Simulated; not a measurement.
# HfO2 (P2_1/c): largest Born charge in size, a third of the trace against volume, fitted and tested on a withheld row

System: HfO2 (P2_1/c), 8 O and 4 Hf in the cell. From the study “HfO2 (P2_1/c): zone-centre modes under pressure”.

Method: DFT LDA, scalar-relativistic, plane waves, PAW; PAW set soft_1. Settings shared by all rows: cutoff 420 eV, 4×4×4 k-mesh. Spin-orbit coupling is left out, which can matter for the heavy elements here. The PAW files were made for PBE; the program adapts parts of them to the functional of the run, but their partial waves stay those of PBE, an approximation that was not tested in this session. Only the zone centre was solved, so an instability at another wavevector cannot show here.

Each row is one cell with its response, relaxed at fixed volume as far as symmetry leaves anything free; energies are extrapolated to zero smearing, and E0 is that at rest; the axis is the Cartesian z axis of the cell; shape and atoms are relaxed in each cell where symmetry leaves them free.

Computed values, one withheld:

| volume (Å³/atom) | largest Born charge in size, a third of the trace (e) |
| --- | --- |
| 10.01 | 5.1812 |
| 10.233 | 5.1789 |
| 10.455 | 5.1770 |
| 10.678 | 5.1747 |
| 10.9 | ? |
| 11.011 | 5.1672 |
| 11.122 | 5.1633 |
| 11.345 | 5.1524 |
| 11.567 | 5.1392 |
| 11.79 | 5.1224 |

Fit the rows given and predict the largest Born charge in size, a third of the trace at volume = 10.9 Å³/atom.

**Law.** No simple law fixes how Z* follows the volume; over a few percent its logarithm is smooth, so a cubic in u = ln(V/11.011) is fitted. In symbols, ln Z* = c0 + c1 u + c2 u² + c3 u³, with largest Born charge in size, a third of the trace in e.

**Fit.** Least squares on 9 rows gives c0 = 1.64226, c1 = -0.066382, c2 = -0.687088 and c3 = -3.02656.

| volume (Å³/atom) | ln Z* | computed | fit | computed − fit |
| --- | --- | --- | --- | --- |
| 10.01 | 1.6450 | 5.1812 | 5.18083 | 0.00037 |
| 10.233 | 1.6446 | 5.1789 | 5.17907 | -0.00017 |
| 10.455 | 1.6442 | 5.1770 | 5.17726 | -0.00026 |
| 10.678 | 1.6438 | 5.1747 | 5.17448 | 0.00022 |
| 11.011 | 1.6423 | 5.1672 | 5.16683 | 0.00037 |
| 11.122 | 1.6416 | 5.1633 | 5.16302 | 0.00028 |
| 11.345 | 1.6395 | 5.1524 | 5.15302 | -0.00062 |
| 11.567 | 1.6369 | 5.1392 | 5.13953 | -0.00033 |
| 11.79 | 1.6336 | 5.1224 | 5.12200 | 0.00040 |

At u = 0 the slope d ln Z* / d ln V is -0.0664, so Z* falls as the cell expands.

**Prediction.** At volume = 10.9 Å³/atom, the fit gives ln Z* = 1.6429, so the law predicts 5.16996 e. The computed value is 5.1705 e, 0.00054 above the prediction (under 0.1 % of it). The row lies between fitted rows, so this is an interpolation.

Wall times in the study that this comes from, which may hold more runs than are used here (LDA, HfO2, 12 atoms, k-mesh 4×4×4, cutoff 420 eV), all on 8 threads of Arm Neoverse N1, shared host:

| run | runs | wall time |
| --- | --- | --- |
| cell relaxation | 11 | 48 s to 1.8 min each |
| DFPT phonons | 10 | 5.4 to 6.1 min each |

[Hosts, paths, dates, database ids (printed as entryN), source tags and the programs' standing remarks are cut or masked in the printed files.]
